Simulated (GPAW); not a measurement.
Computed results, one entry a study.

```
! title: How SiC (Moissanite 3C) absorbs and reflects light
! method: DFT, LDA, plane-wave PAW (GPAW data sets), scalar-relativistic, RPA, optical limit (and 2 further levels or steps)
! program: GPAW 26.7.0
! settings of one run: response mesh 14×14×14, line width 0.15 eV, local field cutoff 50 eV, cutoff 500 eV, RPA kernel
! cost: 3 runs, 23 s in all on 1 thread of Arm Neoverse V1, shared host (the runs of this entry)
! notes: Excitons and phonon-assisted transitions are missing; LDA gaps are as a rule too small, which pulls the onset down and ε∞ up. Distinct maxima of Im ε, read by a parabola through the highest points, lie at 6.74 eV (22), 8.24 eV (14), 9.07 eV (8.7) and 10.05 eV (6.9).
! electronic dielectric constant ε∞, mean over x, y and z (by symmetry where fewer were run) (RPA): 6.81
! main peak of Im epsilon, first axis: 6.74 eV
CELL_PARAMETERS angstrom
0.00000 2.17900 2.17900
2.17900 0.00000 2.17900
2.17900 2.17900 0.00000
ATOMIC_POSITIONS crystal
Si 0.00000 0.00000 0.00000
C 0.75000 0.75000 0.75000
```

[Machine, clock and banner lines and Python warnings are left out of the logs.]

[Logs are printed without paths, hosts, clocks, repeated set-up lines and the standing remarks that a program may print on its own settings, such as how far it seeks lower states.]

[Hosts, paths, dates, database ids (printed as entryN), source tags and the programs' standing remarks are cut or masked in the printed files.]
